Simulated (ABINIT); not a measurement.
Two runs on Ca2FeH6 (Fm-3m).

```xyz
9
Lattice="0.0000 3.4961 3.4961 3.4961 0.0000 3.4961 3.4961 3.4961 0.0000" Properties=species:S:1:pos:R:3 pbc="T T T"
Ca    1.7480    1.7480    1.7480
Ca    5.2441    5.2441    5.2441
Fe    0.0000    0.0000    0.0000
H     1.5944    3.4961    3.4961
H     5.3977    3.4961    3.4961
H     3.4961    1.5944    3.4961
H     3.4961    5.3977    3.4961
H     3.4961    3.4961    1.5944
H     3.4961    3.4961    5.3977
```

The cell and positions are those that the Materials Project relaxed with its own functionals (PBE, PBE+U or r2SCAN), kept fixed.

The first (ABINIT, G0W0 on LDA, norm-conserving files, 2×2×2 mesh, 77 bands, screening to 106.1 eV, Godby-Needs plasmon pole) moved the gap on the mesh from 1.21 eV to 2.36 eV.

**Question.** What gap does the second give (ABINIT, evGW on LDA, norm-conserving files, 2×2×2 mesh, 77 bands, screening to 106.1 eV, Godby-Needs plasmon pole, carried to self-consistency)?

2.79 eV, that is +0.43 eV from the first. Updating W too weakens the screening and widens the gap further.

The 2×2×2 mesh is coarse for this cell, which bears on the long-range parts of exchange and screening.

In the updated screening the q = 0 part is built from Kohn-Sham bands under a rigid shift, the other q from the quasiparticle levels.

Measured cost of this study's runs, whether or not they are used above (ABINIT, LDA, Ca2FeH6, 9 atoms, cutoff 39 Ha), all on 4 MPI ranks of Arm Neoverse V2, shared host:

| run | k-mesh | bands | screening cutoff | frequencies | runs | wall time |
| --- | --- | --- | --- | --- | --- | --- |
| SCF | 6×6×6 | – | – | – | 1 | 44 s |
| states at fixed density | 2×2×2 | 83 | – | – | 1 | 17 s |
| screening | 2×2×2 | 77 | 3.9 Ha | plasmon pole | 1 | 8 s |
| G0W0 self-energy | 2×2×2 | 77 | 3.9 Ha | plasmon pole | 1 | 4.2 s |
| screening, one cycle | 2×2×2 | 77 | 3.9 Ha | plasmon pole | 6 | 3.9 to 6.9 s each |
| evGW self-energy, one cycle | 2×2×2 | 77 | 3.9 Ha | plasmon pole | 3 | 10 s each |

Each time is that of one step. Some steps read the files of earlier runs, which need not all be listed here.

[Paths, hosts, dates, memory and timing lines, banners, echoed tables and standing remarks are left out of the program output.]

[Logs are printed without paths, hosts, clocks, repeated set-up lines and the standing remarks that a program may print on its own settings, such as how far it seeks lower states.]

[Runs of the session that timed out or met a known fault of the program may be left out.]

[Hosts, paths, dates, database ids (printed as entryN), source tags and the programs' standing remarks are cut or masked in the printed files.]

[G0W0 gaps are taken among the corrected bands and points alone; a level outside them can change the order at an edge.]

[Where the unnamed code stands beside ABINIT at settings called matched, ABINIT's density can come from a denser mesh and the files from another edition; pairs whose starting gaps differed by over 0.03 eV were left out, so agreement reads better than it is.]
